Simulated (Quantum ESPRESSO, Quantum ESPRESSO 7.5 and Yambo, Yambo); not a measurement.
# TiS3 (P2_1/m): G0W0 on several meshes in Yambo

How does the mesh move the gap of TiS3 (P2_1/m)?

Program: Quantum ESPRESSO 7.5 and Yambo 5.3.0. Level of theory: LDA and many-body steps on it, plane waves. Results are calculated unless marked as measured.

The database entry behind the starting cell differs from later determinations by our own check (axes up to 0.6 % short), so it need not match the best structure at ambient conditions.

## (1) Starting point

Symmetry: P2_1/m, No. 11, monoclinic system. The conventional cell has a = 4.948 Å, b = 3.379 Å, c = 8.748 Å, α = 90.00°, β = 97.62°, γ = 90.00°. Nearest to Ti lie 8 S at 2.44 to 2.63 Å. Nearest to S lie 1 S at 2.04 Å and 2 Ti at 2.45 Å. S has 4 Ti at 2.44 to 2.63 Å nearest. Nearest to S lie 1 S at 2.04 Å and 2 Ti at 2.46 Å. Farther neighbours and most contacts between anions are not listed.

Geometry: measured (diffraction); atoms relaxed with LDA. The runs that relaxed it are not among those shown.

## (2) Empty states on the mesh, 2×2×1 mesh, 101 bands

This step: Quantum ESPRESSO 7.5; DFT, LDA, plane waves, norm-conserving pseudopotentials.

The sums over transitions need many empty states on a uniform mesh; this step solves for them.

The input, pw.in:

```
&control
  calculation = 'nscf'
  prefix = 'x'
  outdir = 'o'
  pseudo_dir = 'pseudo'
/
&system
  ibrav = 0
  nat = 8
  ntyp = 2
  ecutwfc = 76.0
  nbnd = 101
  force_symmorphic = .true.
/
&electrons
  conv_thr = 1e-9
  electron_maxstep = 80
  diago_full_acc = .true.
  diago_thr_init = 5e-6
/
ATOMIC_SPECIES
  Ti 47.867 Ti.upf
  S 32.06 S.upf
CELL_PARAMETERS angstrom
  4.9476000000 0.0000000000 -0.0000000000
  0.0000000000 3.3787000000 0.0000000000
  -1.1595383790 0.0000000000 8.6707107643
ATOMIC_POSITIONS crystal
  Ti 0.2850992773 0.2500000000 0.1515226588
  Ti 0.7149007227 0.7500000000 0.8484773412
  S 0.4685753015 0.2500000000 0.6804406908
  S 0.5314246985 0.7500000000 0.3195593092
  S 0.7620780368 0.2500000000 0.0510283289
  S 0.2379219632 0.7500000000 0.9489716711
  S 0.8808129196 0.2500000000 0.6791732238
  S 0.1191870804 0.7500000000 0.3208267762
K_POINTS automatic
  2 2 1 0 0 0
```

Run with:

```console
$ OMP_NUM_THREADS=1 mpirun -n 4 pw.x -nk 4 -in pw.in > pw.out
```

What it wrote:

```text
Program PWSCF v.7.5 starts

     This program is part of the open-source Quantum ESPRESSO suite
     for quantum simulation of materials; please cite
         "P. Giannozzi et al., J. Phys.:Condens. Matter 21 395502 (2009);
         "P. Giannozzi et al., J. Phys.:Condens. Matter 29 465901 (2017);
         "P. Giannozzi et al., J. Chem. Phys. 152 154105 (2020);
     in publications or presentations arising from this work. More details at

     Atomic positions and unit cell read from directory:
     o/x.save/

     Message from routine setup:
[...]
33.7572  33.7572  34.1722  34.1723  35.0509

          k =-0.5000 0.0000-0.0669 ( 10938 PWs)   bands (ev):

[...]
27.9060  28.0513  28.2663  28.7489  28.9631  29.0937  29.5946  30.5299
    30.6708  31.3118  31.5397  31.9682  32.1084  32.6635  32.9588  33.0536
    33.6356  33.6796  34.1251  34.3482  34.5930

          k =-0.5000-0.7322-0.0669 ( 10972 PWs)   bands (ev):

     highest occupied, lowest unoccupied level (ev):     8.0442    8.3538

     XML data file, pseudopotentials, collected wavefunctions

=------------------------------------------------------------------------------=
   JOB DONE.
=------------------------------------------------------------------------------=
```

Elapsed: 12 s, on 4 MPI ranks of Arm Neoverse V2, shared host; peak memory 0.7 GiB; 46 s of CPU time.

Numbers from this step:

| Item | Value |
| --- | --- |
| gap | 0.3097 eV |
| k of the valence top | 0, 0, 0 |
| k of the conduction bottom | 0, 0, 0 |
| least direct gap | 0.3097 eV |
| k points computed | 4 |
| lowest point of the top converged band, above the valence top | 26.43 eV |

On this mesh the gap is 0.310 eV.

The density comes from a self-consistent run that is not shown.

## (3) Conversion and set-up

This step: Yambo 5.3.0; conversion and set-up on LDA, plane waves, norm-conserving pseudopotentials.

The states are converted to the many-body program's format and the q mesh is built.

Run with:

```console
$ (cd o/x.save; p2y > p2y.log; mv SAVE ../..); yambo > setup.log
```

What it wrote:

```text
 Yambo, version 5.3.0

 [02] CORE Variables Setup
 =========================

  [02.01] Unit cells
  ==================

  Cell kind             :  Unknown
  Atoms in the cell     :  Ti  S
  number of Ti atoms    :  2
  number of S  atoms    :   6

  List of atomic masses
  Mass of Ti    :  47.86700
  Mass of S     :  32.06000

  List of atomic coordinates    : [cc]
  Ti1       :  2.333549  1.596204  2.482739  order 1
  Ti2       :   4.82485   4.78861  13.90253  order 2
  S1       :   2.89001   1.59620  11.14920  order 3
  S2       :  4.268392  4.788613  5.236065  order 4
[...]
[03] Transferred momenta grid and indexing
 ==========================================

 IBZ Q-points                                      :   4
 BZ  Q-points                                      :   4

 K/Q-points units:
 rlu = crystal or reduced units; cc = cartesian coordinates; iku = interal k-units

 Q [1]          [rlu]:  0.000000  0.000000  0.000000
 Q [2]          [rlu]:  0.000000 -0.500000  0.000000
 Q [3]          [rlu]: -0.50000       0.0000     -0.48077E-16
 Q [4]          [rlu]: -0.50000     -0.50000     -0.48077E-16

  [03.01] X indexes
  =================

   [03.01.01] Sigma indexes
   ========================

 [06] Game Over & Game summary
```

## (4) 2×2×1

G0W0 replaces the xc potential by the self-energy, built once from these orbitals. Only a window of levels is corrected, while the sums run over the empty bands that the input names.

This step: G0W0 on LDA, plane waves, norm-conserving pseudopotentials.

The input, gw13.in:

```
HF_and_locXC
gw0
dyson
ppa
em1d
rim_cut
RandQpts= 1000000
RandGvec= 1 RL
EXXRLvcs= 76 Ry
VXCRLvcs= 304 Ry
Chimod= "HARTREE"
% BndsRnXp
 1 | 101 |
%
NGsBlkXp= 5.5 Ry
% LongDrXp
 1 | 1 | 1 |
%
% GbndRnge
 1 | 101 |
%
DysSolver= "n"
ExtendOut
PPAPntXp= 27.21138 eV
% QPkrange
 1 | 1 | 29 | 32 |
%
```

Run with:

```console
$ OMP_NUM_THREADS=2 mpirun -n 2 yambo -F gw13.in -J gw13 -C gw13 > gw13.log
```

What it wrote:

```text
 Yambo, version 5.3.0

 [02] CORE Variables Setup
 =========================

  [... cell, symmetries and grids as in the set-up ...]

  [02.05] Energies & Occupations
  ==============================

  [X] === General ===
  [X] Electronic Temperature                        :  0.000000  0.000000 [eV K]
  [X] Bosonic    Temperature                        :  0.000000  0.000000 [eV K]
  [X] Finite Temperature mode                       : no
  [X] El. density                                   :  0.41395E+24 [cm-3]
  [X] Fermi Level                                   :  8.044167 [eV]

  [X] === Gaps and Widths ===
  [X] Conduction Band Min                           :  0.309679 [eV]
  [X] Valence Band Max                              :  0.000000 [eV]
  [X] Filled Bands                                  :  30
  [X] Empty Bands                                   :   31  101
  [X] Direct Gap                                    :  0.309679 [eV]
  [X] Direct Gap localized at k                     :  1
  [X] Indirect Gap                                  :  0.309679 [eV]
  [X] Indirect Gap between kpts                     :  1  1
  [X] Last valence band width                       :  1.490539 [eV]
  [X] 1st conduction band width                     :  1.540955 [eV]

 [03] Transferred momenta grid and indexing
 ==========================================

 IBZ Q-points                                      :   4
 BZ  Q-points                                      :   4

 K/Q-points units:
 rlu = crystal or reduced units; cc = cartesian coordinates; iku = interal k-units

 Q [1]          [rlu]:  0.000000  0.000000  0.000000
 Q [2]          [rlu]:  0.000000 -0.500000  0.000000
 Q [3]          [rlu]: -0.50000       0.0000     -0.48077E-16
 Q [4]          [rlu]: -0.50000     -0.50000     -0.48077E-16

 [04] Coloumb potential Random Integration (RIM)
 ===============================================

  [04.01] RIM initialization
  ==========================

  * Diagonal components only detected *

  8 x (sBL volume)        :  0.507194 [a.u.]
  sBZ random points       :  1000000
  Points outside the sBZ  :   7989431
  RL volume               :  0.253597 [a.u.]
  Integrated volume       :  0.253932 [a.u.]

  [04.02] RIM integrals
  =====================

  Gamma point sphere radius             :  0.144658 [a.u.]
  Points outside the sphere             :   800034
  [Int_sBZ(q=0) 1/q^2]*(Vol_sBZ)^(-1/3) =:  7.590606
                                 should be <:  7.795600

  Summary of Coulomb integrals for non-metallic bands |Q|[au] RIM/Bare

  Q [1] 0.100000E-4 0.973704 * Q [3] 0.339005 0.938213
  Q [2] 0.492041 1.157208 * Q [4] 0.597519 1.077200

 [05] Dipoles
 ============

  [05.01] Setup: observables and procedures
  =========================================

  [WARNING] [x,Vnl] slows the Dipoles computation. To neglect it rename the ns.kb_pp file

 [06] Dynamic Dielectric Matrix (PPA)
 ====================================

 [WR./gw13//ndb.pp]--------------------------------------------------------------
  Brillouin Zone Q/K grids (IBZ/BZ)                :   4   4   4   4
  RL vectors                                       :  13315 [WF]
  Coulomb cutoff potential                         : none
  Electronic Temperature                           :  0.000000 [K]
  Bosonic    Temperature                           :  0.000000 [K]
  PPA    diel. fun.  energies                      : Slater exchange(X)+Perdew & Wang(C)
  wavefunctions                                    : Slater exchange(X)+Perdew & Wang(C)
  Global Gauge                                     : length
  X matrix size                                    :  255
  X band range                                     :    1  101
  X e/h energy range                               : -1.000000 -1.000000 [eV]
  X Time ordering                                  : R
  X Hxc Kernel                                     : HARTREE
  X Drude frequency                                :  0.000000  0.000000
  X poles                                          :  100.0000 [o/o]
  RL vectors in the sum                            :  13315
  [r,Vnl] included                                 : yes
  Field direction                                  :  0.577350E-5  0.577350E-5  0.577350E-5
  BZ energy Double Grid                            : no
  BZ energy DbGd points                            : 0
  BZ Q point size factor                           : -1.000000
  X Optical Averaged directions                    : none

 [07] Local Exchange-Correlation + Non-Local Fock
 ================================================

 [VXC] Plane waves :   87559
 [EXS] Plane waves :  10911

 QP @ state[ 1 ] K range:  1  1
 QP @ state[ 1 ] b range:   29   32

 [xc] Functional : Slater exchange(X)+Perdew & Wang(C)
 [xc] LIBXC used to calculate xc functional
  PP Number of Atomic Species                      :  2
  NLCC RL compoments                               :   87559
  PP Number of Atomic Species                      :  2
  NLCC RL compoments                               :   87559

 [xc] E_xc :  -27.84090 [Ha]
      E_xc :  -55.68180 [Ry]

  Local XC kind (lXC) : Slater exchange(X)+Perdew & Wang(C)
  Non-Local XC kind (nlXC) : Hartree-Fock

  Corrections @ K [1] :  [eV]
 <29|nlXC|29> = -16.93780 -0.21663E-17 <29|lXC|29> = -14.65261 -0.14161E-15
 <30|nlXC|30> = -16.42571 -0.30135E-17 <30|lXC|30> = -15.35605  0.94408E-16
 <31|nlXC|31> = -9.611523 -0.10490E-17 <31|lXC|31> = -16.36223 -0.18882E-15
 <32|nlXC|32> = -9.987174 -0.11347E-17 <32|lXC|32> = -17.56894 -0.18882E-15

 [08] Dyson equation: Newton solver
 ==================================

  [08.01] G0W0 (W PPA)
  ====================

  [  GW  ] Bands range     :    1  101
  [GW/PPA] G damping       :  0.100000 [eV]

  QP @ state[ 1 ] K range:  1  1
  QP @ state[ 1 ] b range:   29   32

   Sc/G bands                                       :    1  101
   Sc/G damping                                     :  0.100000 ev
   Sc bands terminator                              : no
   Sx RL components                                 :  10911

   QP @ state[ 1 ] K range                          :  1  1
   QP @ state[ 1 ] b range                          :   29   32
   GF energies kind                                 : Slater exchange(X)+Perdew & Wang(C)
   GF WF`s kind                                     : Slater exchange(X)+Perdew & Wang(C)
   Xs energies kind                                 : Slater exchange(X)+Perdew & Wang(C)
   Xs WF`s kind                                     : Slater exchange(X)+Perdew & Wang(C)

 [11] Game Over & Game summary
```

Numbers from this step:

- G0W0 gap on the points computed: 1.042 eV
- starting gap on the mesh: 0.3097 eV
- k of the valence top: 0, 0, 0
- k of the conduction bottom: 0, 0, 0
- least direct G0W0 gap on the computed points: 1.042 eV
- Z at the valence top: 0.7689
- Z at the conduction bottom: 0.7613

The gap on the mesh goes from 0.31 eV to 1.04 eV, a correction of +0.73 eV.

## (5) Empty states on the mesh, 4×6×2 mesh, 101 bands

This step: Quantum ESPRESSO 7.5; DFT, LDA, plane waves, norm-conserving pseudopotentials.

pw.in: that of step 2 with these lines changed.

```diff
@@ -37,2 +37,2 @@
 K_POINTS automatic
-  2 2 1 0 0 0
+  4 6 2 0 0 0
```

Run with:

```console
$ OMP_NUM_THREADS=1 mpirun -n 4 pw.x -nk 4 -in pw.in > pw.out
```

What it wrote:

```text
[banner, memory and clock lines left out]
Program PWSCF v.7.5 starts

     Atomic positions and unit cell read from directory:
     o/x.save/

     Message from routine setup:
     using ibrav=0 with symmetry is DISCOURAGED, use correct ibrav instead

     G-vector sticks info

     bravais-lattice index     =            0
     lattice parameter (alat)  =       9.3496  a.u.
     unit-cell volume          =     978.1276 (a.u.)^3
     number of atoms/cell      =            8
     number of atomic types    =            2
     number of electrons       =        60.00
[...]
33.6367  33.8647  34.1084  34.4438  34.4739

          k = 0.0000 0.0000-0.2853 ( 10928 PWs)   bands (ev):

[...]
33.3092  33.3401  33.7072  34.0198  34.7764

          k = 0.0000 0.2441 0.0000 ( 10928 PWs)   bands (ev):

[...]
27.9232  28.2035  28.4738  29.1795  29.6679  29.9250  30.1243  30.5008
    30.6231  30.9600  31.4507  31.6796  32.0962  32.4833  32.6534  33.2996
    33.5806  33.8719  34.3828  35.0132  35.4008

          k = 0.0000 0.2441-0.2853 ( 10918 PWs)   bands (ev):

     [... further k-points ...]

     highest occupied, lowest unoccupied level (ev):     8.0442    8.1807

     XML data file, pseudopotentials, collected wavefunctions
```

It took 76 s on 4 MPI ranks; peak memory 0.7 GiB.

This step gave:

- gap: 0.1365 eV
- k of the valence top: 0, 0, 0
- k of the conduction bottom: 0, 0, -0.5
- least direct gap: 0.1556 eV
- k points computed: 28
- lowest point of the top converged band, above the valence top: 26.05 eV

On this mesh the gap is 0.136 eV.

(Continued in part 2 of 2.)

[Paths, hosts, dates, memory and timing lines, banners, echoed tables and standing remarks are left out of the program output.]

[Logs are printed without paths, hosts, clocks, repeated set-up lines and the standing remarks that a program may print on its own settings, such as how far it seeks lower states.]

[Runs of the session that timed out or met a known fault of the program may be left out.]

[Hosts, paths, dates, database ids (printed as entryN), source tags and the programs' standing remarks are cut or masked in the printed files.]
